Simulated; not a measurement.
# EuBr2: parallel and opposed starts

Aim: find out whether EuBr2 carries moments, and which collinear order costs least.

Calculated with an electronic-structure code; PBEsol with U = 6 eV on Eu f; plane-wave spin-polarised DFT, collinear, default PAW files, self-consistent single point.

## (1) Starting point

Symmetry: P4_2/mnm, No. 136, tetragonal system. Conventional cell: a = 7.080 Å, b = 7.080 Å, c = 4.587 Å, α = 90.00°, β = 90.00°, γ = 90.00°. Nearest to Eu lie 6 Br at 3.03 Å. Br has 3 Eu at 3.03 Å nearest. Farther neighbours and most contacts between anions are not listed.

## (2) Order 1, typed as ferro ++

The density is converged from the given moments; the state reached depends on that start.

All moments start parallel, the simplest order.

Input file input.yaml:

```yaml
crystal:
  lattice:
    - [7.08028891, 0.0, 0.0]
    - [0.0, 7.08028891, 0.0]
    - [0.0, 0.0, 4.58696402]
  atoms:
    - { symbol: Eu, position: [0.0, 0.0, 0.0], spin: 7.0 }
    - { symbol: Eu, position: [0.5, 0.5, 0.5], spin: 7.0 }
    - { symbol: Br, position: [0.30239033, 0.30239033, 0.0] }
    - { symbol: Br, position: [0.69760967, 0.69760967, 0.0] }
    - { symbol: Br, position: [0.19760967, 0.80239033, 0.5] }
    - { symbol: Br, position: [0.80239033, 0.19760967, 0.5] }
magnetization:
  spin_polarized: true
kpoints:
  mp_grid: { grid: [6, 6, 8] }
hamiltonian:
  xc: pbesol
  hubbard:
    sites: [{ species: Eu, l: f, u_eff: 6.0 }]
    projectors: ortho-atomic
scf:
  occupations: { method: fermi_dirac, width: 0.1 }
checkpoint:
  write: ground.run
  compress: false
  write_wavefunctions: false
  write_every: 100000
```

Launch:

```bash
$ dft run input.yaml --threads 4 --pin off --max-ram 8192MiB --backend cpu --events-out ev --progress --plain --runs-dir out
```

Numbers of over 12 decimals in the logs are rounded to 6 here.

The log of the run:

```text
Engine: dft, aarch64-unknown-linux-gnu
Pseudopotentials: kind: paw
Pseudopotential: Eu, paw, valence charge 17, recommended cutoff 420 eV (normal), Eu.paw
Pseudopotential: Br, paw, valence charge 7, recommended cutoff 420 eV (normal), Br.paw
Functional definition: PBEsol
  exchange = pbesol_x
  correlation = pbesol_c
Crystal: 6 atoms, lattice volume = 229.947 Å³
Basis set: ecut = 420 eV, 4539 PW (Γ)
Bands: 49, of which v1, the nominal top of the filled ones, is band 31 counted from 1 (30 counted from 0)
Symmetry: 16 space group operations
Space group: P42/mnm (ITA 136), of the structure as read, at distance tolerance 6.1e-5 Å
Magnetic group: BNS 136.495 (UNI 1155), of the structure as read, at distance tolerance 6.1e-5 Å
k-points: 50 of 288
Non-local potential: Eu, projectors of the file, l = 0: 3, l = 1: 2, l = 2: 2, l = 3: 3
Non-local potential: Br, projectors of the file, l = 0: 2, l = 1: 2, l = 2: 2
PAW form: soft (Blöchl's): semilocal exchange-correlation on the pseudo side does not see the compensation charge
PAW frozen core: Eu, regenerated for the run's functional, and the local potential with it (the file was generated under x = pbe(κ = 0.804, μ = 0.219515), c = pbe(β = 0.066725))
PAW frozen core: Br, regenerated for the run's functional, and the local potential with it (the file was generated under x = pbe(κ = 0.804, μ = 0.219515), c = pbe(β = 0.066725))
PAW one-centre angular grid: Eu, 590 points (default); XC on 64 Gauss nodes
PAW one-centre angular grid: Br, 110 points (default); XC on 64 Gauss nodes
Initial density: superposition of atomic densities (chi_scale 0.1, normalization cell)
Initial wavefunctions: pseudopotential atomic-orbital guess
Functional: x = pbesol(κ = 0.804, μ = 0.123457), c = pbesol(β = 0.046)
SCF iter   1: F=—  HF=-28282.155758 eV  |F-HF|=—  |Δ(HF+E_count)|=         —  Δρ=5.01e-2 (↑5.01e-2 ↓2.25e-2)  dr2=6.30e0  dr2_m=1.52e0  M=13.999 μB ∫|m|=14.187 μB  β_m=0.30  ethr=3.10e-3  ⟨swp⟩=6.6  Hψ=22268  notcnv=0  defer=28
preconditioner: auto → Kerker (q_TF=auto, 2.193 Å⁻¹)  [metal: Δε(μ)=0.092 eV  Ē_g=8.577 eV  σ=0.100 eV  W_gap=0.22  n_scr=38 (ndim 8)  ℏωp=15.1 eV  f_vac=0.064  D(μ)=0.32/eV (n_scr^D=0)]
spin=Collinear: Kerker preconditioning applied to the charge; magnetization (m = ρ↑ − ρ↓) channel mixes plain (no charge-response kernel on spin).
SCF iter   2: F=—  HF=-28283.352431 eV  |F-HF|=—  |Δ(HF+E_count)|=    1.20e0  Δρ=2.61e-2 (↑2.61e-2 ↓1.51e-2)  dr2=2.05e0  dr2_m=5.06e-1  M=13.999 μB ∫|m|=14.169 μB  β_m=0.42  ethr=3.10e-3  ⟨swp⟩=4.1  Hψ=12246  notcnv=0  defer=1
preconditioner: auto → Resta (q_TF=auto, 2.193 Å⁻¹)  ε∞=2.9  [insulator: Δε(μ)=4.115 eV  Ē_g=13.364 eV  σ=0.100 eV  W_gap=0.62  n_scr=38 (ndim 8)  ℏωp=18.6 eV  f_vac=0.064  D(μ)=0.18/eV (n_scr^D=0)  ε∞_Penn≈2.9]
spin=Collinear: Resta preconditioning applied to the charge; magnetization (m = ρ↑ − ρ↓) channel mixes plain (no charge-response kernel on spin).
SCF iter   3: F=—  HF=-28285.597289 eV  |F-HF|=—  |Δ(HF+E_count)|=    2.24e0  Δρ=1.28e-2 (↑1.28e-2 ↓6.28e-3)  dr2=5.98e-1  dr2_m=1.01e-1  M=14.000 μB ∫|m|=14.201 μB  β_m=0.65  ethr=3.10e-3  ⟨swp⟩=5.0  Hψ=15700  notcnv=0  defer=4
SCF iter   4: F=—  HF=-28286.297552 eV  |F-HF|=—  |Δ(HF+E_count)|=   7.00e-1  Δρ=6.99e-3 (↑6.99e-3 ↓1.97e-3)  dr2=9.57e-2  dr2_m=2.45e-2  M=14.000 μB ∫|m|=14.205 μB  β_m=0.60  ethr=9.64e-4  ⟨swp⟩=6.9  Hψ=17149  notcnv=0  defer=21
SCF iter   5: F=—  HF=-28286.359941 eV  |F-HF|=—  |Δ(HF+E_count)|=   6.24e-2  Δρ=2.11e-3 (↑2.11e-3 ↓7.68e-4)  dr2=1.21e-2  dr2_m=1.96e-3  M=14.000 μB ∫|m|=14.209 μB  β_m=0.80  ethr=1.54e-4  ⟨swp⟩=4.4  Hψ=11305  notcnv=0  defer=11
SCF iter   6: F=—  HF=-28286.375301 eV  |F-HF|=—  |Δ(HF+E_count)|=   1.54e-2  Δρ=1.42e-4 (↑1.36e-4 ↓1.42e-4)  dr2=3.96e-4  dr2_m=2.33e-6  M=14.000 μB ∫|m|=14.215 μB  β_m=0.79  ethr=1.95e-5  ⟨swp⟩=3.3  Hψ=10069  notcnv=0  defer=5
SCF iter   7: F=—  HF=-28286.375859 eV  |F-HF|=—  |Δ(HF+E_count)|=   5.58e-4  Δρ=9.02e-5 (↑9.02e-5 ↓4.81e-5)  dr2=3.79e-5  dr2_m=2.57e-6  M=14.000 μB ∫|m|=14.216 μB  β_m=0.90  ethr=6.38e-7  ⟨swp⟩=2.1  Hψ=7260  notcnv=0  defer=1
Initial density: handed on by an earlier stage of this run
iter 1 solved again at ethr=6.33e-8 eV; its pass at ethr=1.61e-6 eV (dr2=3.92e-5 eV) is discarded
SCF iter   1: F=—  HF=-28286.375860 eV  |F-HF|=—  |Δ(HF+E_count)|=         —  Δρ=8.64e-5 (↑8.64e-5 ↓4.82e-5)  dr2=3.68e-5  dr2_m=2.22e-6  M=14.000 μB ∫|m|=14.216 μB  ethr=6.33e-8  ⟨swp⟩=2.7  Hψ=43299  notcnv=0
iteration 1: the SCF starts in the orbital order of the open f shells that the search before it chose, by its bands or by converging an SCF in each of two, with that order's moments; no other order was found more than 0.2 meV higher (one found slightly lower counts as degenerate)
preconditioner: auto → Resta (q_TF=auto, 2.193 Å⁻¹)  ε∞=3.0  [insulator: Δε(μ)=3.196 eV  Ē_g=13.168 eV  σ=0.100 eV  W_gap=1.00  n_scr=38 (ndim 8)  ℏωp=18.6 eV  f_vac=0.136  D(μ)=0.00/eV (n_scr^D=0)  ε∞_Penn≈3.0]
spin=Collinear: Resta preconditioning applied to the charge; magnetization (m = ρ↑ − ρ↓) channel mixes plain (no charge-response kernel on spin).
SCF iter   2: F=—  HF=-28286.375963 eV  |F-HF|=—  |Δ(HF+E_count)|=   1.04e-4  Δρ=5.99e-5 (↑5.99e-5 ↓1.46e-5)  dr2=1.18e-5  dr2_m=1.43e-6  M=14.000 μB ∫|m|=14.216 μB  β_m=0.30  ethr=5.93e-8  ⟨swp⟩=2.0  Hψ=7823  notcnv=0
SCF iter   3: F=—  HF=-28286.375958 eV  |F-HF|=—  |Δ(HF+E_count)|=   5.07e-6  Δρ=1.52e-5 (↑1.52e-5 ↓7.66e-6)  dr2=1.60e-6  dr2_m=6.77e-8  M=14.000 μB ∫|m|=14.216 μB  β_m=0.35  ethr=1.90e-8  ⟨swp⟩=2.2  Hψ=6903  notcnv=0
SCF iter   4: F=—  HF=-28286.375958 eV  |F-HF|=—  |Δ(HF+E_count)|=   6.76e-8  Δρ=4.49e-6 (↑4.49e-6 ↓4.13e-6)  dr2=2.43e-7  dr2_m=2.35e-9  M=14.000 μB ∫|m|=14.216 μB  β_m=0.66  ethr=2.58e-9  ⟨swp⟩=2.5  Hψ=8011  notcnv=0
SCF iter   5: F=-28286.375959 eV  HF=-28286.375959 eV  |F-HF|=5.50e-8  |Δ(HF+E_count)|=   5.42e-7  Δρ=1.03e-6 (↑1.03e-6 ↓9.49e-7)  dr2=1.33e-8  dr2_m=5.95e-11  M=14.000 μB ∫|m|=14.216 μB  ethr=1.61e-10  ⟨swp⟩=8.6  Hψ=20024  notcnv=0
SCF 1 converged in 5 iterations: F = -28286.375959 eV  dr2 = 1.33e-8
  greatest PAW one-centre occupation: 1.000 electrons in one spin orbital (limit 2), on the Eu atom at site 0 (counted from 0), in its partial waves of l = 0
SCF converged after 12 iterations (7 of them in the search for the orbital order of the open f shells)
Magnetization: 14.0000 μB (38.0000 up, 24.0000 down)
Absolute magnetization: 14.2156 μB (∫|ρ↑−ρ↓|, with the PAW one-centre terms)
Spin contamination: 0.0138 ħ² per cell (⟨S²⟩ above its minimum at these occupations)
Per-site moments (μB) at R_I (Å): [(6.904814, 1.248987), (6.904814, 1.248987), (-0.023390, 1.248987), (-0.023390, 1.248987), (-0.023390, 1.248987), (-0.023390, 1.248987)]
Free energy (F): -28286.375959 eV
Harris-Foulkes:  -28286.375959 eV  (|F-HF|=5.50e-8)
Internal energy: -28286.375959 eV  (E = F + TS)
E sigma→0 (E₀):  -28286.375959 eV
Entropy (-TS):   -0.000000 eV (-0.000 meV/atom)
Fermi energy:    5.146478 eV
--- Per-component energies (eV) ---
  E_band       = -311.239844
  E_kinetic    = 1229.753478
  E_local      = -6416.594740  (includes V_loc(G=0)·N_el)
  E_nonlocal   = 1258.473006
  E_hartree    = 2492.886687
  E_xc         = -1394.881930
  E_vxc        = -815.877504  (∫ρ·V_xc dr)
  E_hubbard    = 0.189795  (on-site DFT+U / exact-exchange correction)
  E_vhub       = -41.565611  (the Hubbard potential's part of the band-sum identity)
  E_paw        = -21398.470962  (= ΣΔE_a)
  E_vpaw       = -511.198775  (= ΣTr[D̂ρ^β])
  E_aug_tail   = -0.000001  (compensation charges beyond the density's cutoff)
  E_ewald      = -4059.274035
  E_core_change = 1.542744  (= ΣΔE_core)
  E_smearing   = -0.000000  (= −TS)
  E_closure    = 0.000000  (closes the sum)
  Σ components = -28286.375959   (vs F -28286.375959, Δ=0.00e0)
--- Band table (eV; the first three rows and the last of 100) ---
  k-point 0 ↑: bands = [... 27 lower, 2.8961, 2.8997, 2.9081, 2.9081, 2.9192, 2.9598, 2.9598, 3.0811, ... 14 higher]
  k-point 1 ↑: bands = [... 27 lower, 2.9067, 2.9117, 2.9117, 2.9166, 2.9272, 2.9540, 2.9540, 3.0318, ... 14 higher]
  k-point 2 ↑: bands = [... 27 lower, 2.9061, 2.9214, 2.9214, 2.9277, 2.9391, 2.9391, 2.9483, 2.9896, ... 14 higher]
  k-point 49 ↓: bands = [... 27 lower, 8.2706, 8.9882, 8.9882, 9.2169, 9.2169, 9.6157, 9.6157, 10.6991, ... 14 higher]
Occupation matrices written to <dir>
```

The job ended after 48 s (4 threads of Arm Neoverse V1, shared host; peak memory 1.2 GiB).

Reading the cycles: dr2 is the Hartree energy of the density residual (eV), the measure of convergence; HF is the Harris–Foulkes estimate of the energy, which meets the free energy F at convergence.

Site moment by atom:

| atom | site moment (μB) |
| --- | --- |
| Eu1 | 6.90 |
| Eu2 | 6.90 |
| Br3 | -0.02 |
| Br4 | -0.02 |
| Br5 | -0.02 |
| Br6 | -0.02 |

The run ends ferromagnetic, with moments up to 6.90 μB.

## (3) Order 2, typed as antiferro q=(0,0,1/2) +−+−

Wavevectors q are in fractions of the reciprocal vectors of the first cell as typed.

Opposed moments come next; the k mesh has the same density, so that energies compare.

The cell is doubled to 12 atoms to hold this order.

input.yaml, the sections that differ from step 2:

```yaml
crystal:
  lattice:
    - [7.08028891, 0.0, 0.0]
    - [0.0, 7.08028891, 0.0]
    - [0.0, 0.0, 9.17392804]
  atoms:
    - { symbol: Eu, position: [0.0, 0.0, 0.0], spin: 7.0 }
    - { symbol: Eu, position: [0.0, 0.0, 0.5], spin: -7.0 }
    - { symbol: Eu, position: [0.5, 0.5, 0.25], spin: 7.0 }
    - { symbol: Eu, position: [0.5, 0.5, 0.75], spin: -7.0 }
    - { symbol: Br, position: [0.30239033, 0.30239033, 0.0] }
    - { symbol: Br, position: [0.30239033, 0.30239033, 0.5] }
    - { symbol: Br, position: [0.69760967, 0.69760967, 0.0] }
    - { symbol: Br, position: [0.69760967, 0.69760967, 0.5] }
    - { symbol: Br, position: [0.19760967, 0.80239033, 0.25] }
    - { symbol: Br, position: [0.19760967, 0.80239033, 0.75] }
    - { symbol: Br, position: [0.80239033, 0.19760967, 0.25] }
    - { symbol: Br, position: [0.80239033, 0.19760967, 0.75] }
kpoints:
  mp_grid: { grid: [6, 6, 4] }
# magnetization, hamiltonian, scf, checkpoint: as in step 2
```

The log of the run:

```text
[...]
Crystal: 12 atoms, lattice volume = 459.894 Å³
Basis set: ecut = 420 eV, 9051 PW (Γ)
Bands: 94, of which v1, the nominal top of the filled ones, is band 62 counted from 1 (61 counted from 0)
Symmetry: 8 space group operations
[...]
k-points: 30 of 144 (time reversal used)
[...]
Starting magnetic order: antiferromagnet; a translation exchanges its spin sublattices: spin-degenerate at every k-point
[...]
SCF iter   1: F=—  HF=-56564.170267 eV  |F-HF|=—  |Δ(HF+E_count)|=         —  Δρ=3.93e-2 (↑3.93e-2 ↓3.93e-2)  dr2=1.29e1  dr2_m=3.09e0  M=-0.000 μB ∫|m|=28.146 μB  β_m=0.30  ethr=3.10e-3  ⟨swp⟩=6.5  Hψ=25913  notcnv=0
[...]
SCF iter   5: F=-56572.750669 eV  HF=-56572.750669 eV  |F-HF|=5.24e-8  |Δ(HF+E_count)|=   7.59e-8  Δρ=1.01e-6 (↑1.01e-6 ↓9.76e-7)  dr2=1.80e-8  dr2_m=2.16e-10  M=-0.000 μB ∫|m|=28.373 μB  ethr=8.06e-11  ⟨swp⟩=7.9  Hψ=24218  notcnv=0
SCF 1 converged in 5 iterations: F = -56572.750669 eV  dr2 = 1.80e-8
[...]
SCF converged after 12 iterations (7 of them in the search for the orbital order of the open f shells)
Magnetization: -0.0000 μB (62.0000 up, 62.0000 down)
Absolute magnetization: 28.3716 μB (∫|ρ↑−ρ↓|, with the PAW one-centre terms)
[...]
Per-site moments (μB) at R_I (Å): [(6.905587, 1.248987), (-6.905587, 1.248987), (6.905587, 1.248987), (-6.905587, 1.248987), (-0.006932, 1.248987), (0.00693201, 1.248987), (-0.006932, 1.248987), (0.00693201, 1.248987), (-0.006932, 1.248987), (0.00693201, 1.248987), (-0.006932, 1.248987), (0.00693201, 1.248987)]
Free energy (F): -56572.750669 eV
[...]
Internal energy: -56572.750669 eV  (E = F + TS)
E sigma→0 (E₀):  -56572.750669 eV
Entropy (-TS):   -0.000000 eV (-0.000 meV/atom)
Fermi energy:    5.179876 eV
[...]
--- Band table (eV; the first three rows and the last of 60) ---
  k-point 0 ↑: bands = [... 58 lower, 2.9836, 3.1382, 3.1966, 3.1966, 6.6691, 6.9226, 7.4399, 7.7925, ... 28 higher]
  k-point 1 ↑: bands = [... 58 lower, 2.9697, 3.0976, 3.1836, 3.1836, 7.0002, 7.1138, 7.5596, 7.7140, ... 28 higher]
  k-point 2 ↑: bands = [... 58 lower, 2.9831, 3.0641, 3.1687, 3.1687, 7.3954, 7.6007, 7.6665, 7.6898, ... 28 higher]
  k-point 29 ↓: bands = [... 58 lower, 3.0546, 3.0546, 3.1242, 3.1242, 7.5772, 7.5772, 7.7036, 7.7036, ... 28 higher]
Occupation matrices written to <dir>
```

It took 3.3 min on 4 threads; peak memory 2.7 GiB; 13 min of CPU time.

Site moment by atom:

| atom | site moment (μB) |
| --- | --- |
| Eu1 | 6.91 |
| Eu2 | -6.91 |
| Eu3 | 6.91 |
| Eu4 | -6.91 |
| Br5 | -0.01 |
| Br6 | 0.01 |
| Br7 | -0.01 |
| Br8 | 0.01 |
| Br9 | -0.01 |
| Br10 | 0.01 |
| Br11 | -0.01 |
| Br12 | 0.01 |

The run ends antiferromagnetic, with moments up to 6.91 μB, 0.104 meV an atom above the first run in free energy.

## (4) Run 3 (antiferro +−)

The density is converged from the given moments; the state reached depends on that start.

input.yaml, the sections that differ from step 3:

```yaml
crystal:
  lattice:
    - [7.08028891, 0.0, 0.0]
    - [0.0, 7.08028891, 0.0]
    - [0.0, 0.0, 4.58696402]
  atoms:
    - { symbol: Eu, position: [0.0, 0.0, 0.0], spin: 7.0 }
    - { symbol: Eu, position: [0.5, 0.5, 0.5], spin: -7.0 }
    - { symbol: Br, position: [0.30239033, 0.30239033, 0.0] }
    - { symbol: Br, position: [0.69760967, 0.69760967, 0.0] }
    - { symbol: Br, position: [0.19760967, 0.80239033, 0.5] }
    - { symbol: Br, position: [0.80239033, 0.19760967, 0.5] }
kpoints:
  mp_grid: { grid: [6, 6, 8] }
# magnetization, hamiltonian, scf, checkpoint: as in step 3
```

The log of the run:

```text
[...]
Crystal: 6 atoms, lattice volume = 229.947 Å³
Basis set: ecut = 420 eV, 4539 PW (Γ)
Bands: 49, of which v1, the nominal top of the filled ones, is band 31 counted from 1 (30 counted from 0)
[... 1 set-up line as in the run before ...]
[...]
k-points: 65 of 288
[...]
k-point 0 ↑: bands = [... 27 lower, 2.9512, 3.1653, 3.1760, 3.1976, 6.6458, 6.9148, 7.5628, 7.9066, ... 14 higher]
  k-point 1 ↑: bands = [... 27 lower, 2.9449, 3.1055, 3.1410, 3.1620, 6.9808, 7.1193, 7.7152, 7.7954, ... 14 higher]
  k-point 2 ↑: bands = [... 27 lower, 2.9635, 3.0009, 3.0746, 3.0844, 7.5629, 7.7264, 7.7321, 7.8430, ... 14 higher]
  k-point 64 ↓: bands = [... 27 lower, 2.9738, 3.0146, 3.0207, 3.0911, 7.6329, 7.6921, 8.2652, 8.2852, ... 14 higher]
Occupation matrices written to <dir>
[key lines of the parts left out:]
SCF converged after 12 iterations (7 of them in the search for the orbital order of the open f shells)
Magnetization: -0.0000 μB (31.0000 up, 31.0000 down)
Free energy (F): -28286.374928 eV
Fermi energy:    5.158593 eV
```

Wall time 58 s (4 threads); peak memory 1.4 GiB; 3.8 min of CPU time.

Site moment by atom:

| atom | site moment (μB) |
| --- | --- |
| Eu1 | 6.91 |
| Eu2 | -6.91 |
| Br3 | 0.01 |
| Br4 | 0.01 |
| Br5 | -0.01 |
| Br6 | -0.01 |

The run ends antiferromagnetic, with moments up to 6.91 μB, 0.172 meV an atom above the first run in free energy.

## (5) Start 4: antiferro q=(0,1/2,0) +−+−

This order needs a doubled cell of 12 atoms.

input.yaml, the sections that differ from step 4:

```yaml
crystal:
  lattice:
    - [7.08028891, 0.0, 0.0]
    - [0.0, 14.16057782, 0.0]
    - [0.0, 0.0, 4.58696402]
  atoms:
    - { symbol: Eu, position: [0.0, 0.0, 0.0], spin: 7.0 }
    - { symbol: Eu, position: [0.0, 0.5, 0.0], spin: -7.0 }
    - { symbol: Eu, position: [0.5, 0.25, 0.5], spin: 7.0 }
    - { symbol: Eu, position: [0.5, 0.75, 0.5], spin: -7.0 }
    - { symbol: Br, position: [0.30239033, 0.151195165, 0.0] }
    - { symbol: Br, position: [0.30239033, 0.651195165, 0.0] }
    - { symbol: Br, position: [0.69760967, 0.348804835, 0.0] }
    - { symbol: Br, position: [0.69760967, 0.848804835, 0.0] }
    - { symbol: Br, position: [0.19760967, 0.401195165, 0.5] }
    - { symbol: Br, position: [0.19760967, 0.901195165, 0.5] }
    - { symbol: Br, position: [0.80239033, 0.098804835, 0.5] }
    - { symbol: Br, position: [0.80239033, 0.598804835, 0.5] }
kpoints:
  mp_grid: { grid: [6, 3, 8] }
# magnetization, hamiltonian, scf, checkpoint: as in step 4
```

The log of the run:

```text
[...]
Crystal: 12 atoms, lattice volume = 459.894 Å³
Basis set: ecut = 420 eV, 9023 PW (Γ)
Bands: 94, of which v1, the nominal top of the filled ones, is band 62 counted from 1 (61 counted from 0)
Symmetry: 4 space group operations
[...]
k-points: 40 of 144 (time reversal used)
[...]
k-point 0 ↑: bands = [... 58 lower, 3.1013, 3.2247, 3.2255, 3.2456, 6.6590, 6.8491, 7.1978, 7.5001, ... 28 higher]
  k-point 1 ↑: bands = [... 58 lower, 3.0497, 3.1545, 3.1981, 3.2126, 6.9963, 7.0701, 7.3943, 7.7488, ... 28 higher]
  k-point 2 ↑: bands = [... 58 lower, 3.0010, 3.0553, 3.1311, 3.1312, 7.5440, 7.5815, 7.6352, 7.7011, ... 28 higher]
  k-point 39 ↓: bands = [... 58 lower, 3.0195, 3.0195, 3.1042, 3.1042, 7.2746, 7.2746, 7.6926, 7.6926, ... 28 higher]
Occupation matrices written to <dir>
[key lines of the parts left out:]
SCF converged after 12 iterations (7 of them in the search for the orbital order of the open f shells)
Magnetization: -0.0000 μB (62.0000 up, 62.0000 down)
Free energy (F): -56572.750891 eV
Fermi energy:    5.163592 eV
```

The job ended after 4.9 min (4 threads; peak memory 3.4 GiB).

The run ends antiferromagnetic, with moments up to 6.91 μB, 0.0856 meV an atom above the first run in free energy.

## (6) Ranking

Lowest of the starts tried; no proof of the ground state. Ranking, by row:

| typed order | final state | order kept | energy over the lowest (meV an atom) | energy (meV a magnetic atom) | largest moment (μB) | net moment (μB a cell) | atoms |
| --- | --- | --- | --- | --- | --- | --- | --- |
| ferro ++ | ferromagnetic | yes | 0 | 0 | 6.905 | 14 | 6 |
| antiferro q=(0,1/2,0) +-+- | antiferromagnetic | yes | 0.086 | 0.257 | 6.906 | 0 | 12 |
| antiferro q=(0,0,1/2) +-+- | antiferromagnetic | yes | 0.104 | 0.312 | 6.906 | 0 | 12 |
| antiferro +- | antiferromagnetic | yes | 0.172 | 0.515 | 6.906 | 0 | 6 |

## (7) Do the couplings give these energies?

Couplings from a run on the lowest state (constrained moments), the nearest shells, then any above a tenth of the largest J:

| pair | distance (Å) | mean J (meV) | range within the shell (meV) |
| --- | --- | --- | --- |
| Eu–Eu | 4.59 | 0.0585 | 0 |
| Eu–Eu | 5.51 | 0.0592 | 0 |
| Eu–Eu | 7.08 | -3.0e-5 | 0 |
| Eu–Eu | 8.44 | 2.3e-4 | 0 |
| Eu–Eu | 8.51 | 7.2e-4 | 0 |
| Eu–Eu | 9.17 | 0.00107 | 0 |
| Eu–Eu | 10.01 | 9.6e-4 | 0 |
| Eu–Eu | 11.01 | 5.5e-5 | 0 |

With E = −Σ J e·e over ordered pairs, summed pair by pair out to 11.43 Å, the orders cost (meV a magnetic atom):

| typed order | self-consistent | from the couplings |
| --- | --- | --- |
| ferro ++ | 0.0 | 0.0 |
| antiferro q=(0,1/2,0) +-+- | 0.3 | 0.5 |
| antiferro q=(0,0,1/2) +-+- | 0.3 | 0.7 |
| antiferro +- | 0.5 | 1.0 |

## (8) Outcome

```yaml
lowest_state_found: ferromagnetic (typed ferro ++)
largest_site_moment_in_that_state: 6.90 μB
net_moment_a_cell_in_that_state: 14 μB
next_state: antiferromagnetic, 0.257 meV a magnetic atom higher
```

**Reading.** Of the runs that finished, the ferromagnetic state from the start «ferro ++» lies lowest, with moments up to 6.90 μB, 0.26 meV a magnetic atom below the next, an antiferromagnetic state. The two lowest states lie so close that the mesh, the functional or spin–orbit coupling could swap them. The moments on Eu change by no more than 1 % between the orders, so they keep their size. The couplings rank the orders as the self-consistent runs do; the largest miss is 0.443 meV, on an order at 0.515 meV.

Caveats: Only 4 distinct end states were reached, which is no proof of the ground state: further patterns and wavevectors are not in the ranking. The cell is a computed entry of a database, at its computed volume; whether it is the phase that this substance takes at low temperature was not checked, so the results belong to this structure alone. The 4f shell is half filled, so it carries no orbital moment to first order.

[Logs and program files are shortened in this print: banners, set-up blocks, solver, clock and traceback lines can be left out without a mark of their own.]

[Logs are printed without paths, hosts, clocks, repeated set-up lines and the standing remarks that a program may print on its own settings, such as how far it seeks lower states.]

[Hosts, paths, dates, database ids (printed as entryN), source tags and the programs' standing remarks are cut or masked in the printed files.]

[Where a cell is said to come from a database of computed structures, the database is the Materials Project.]
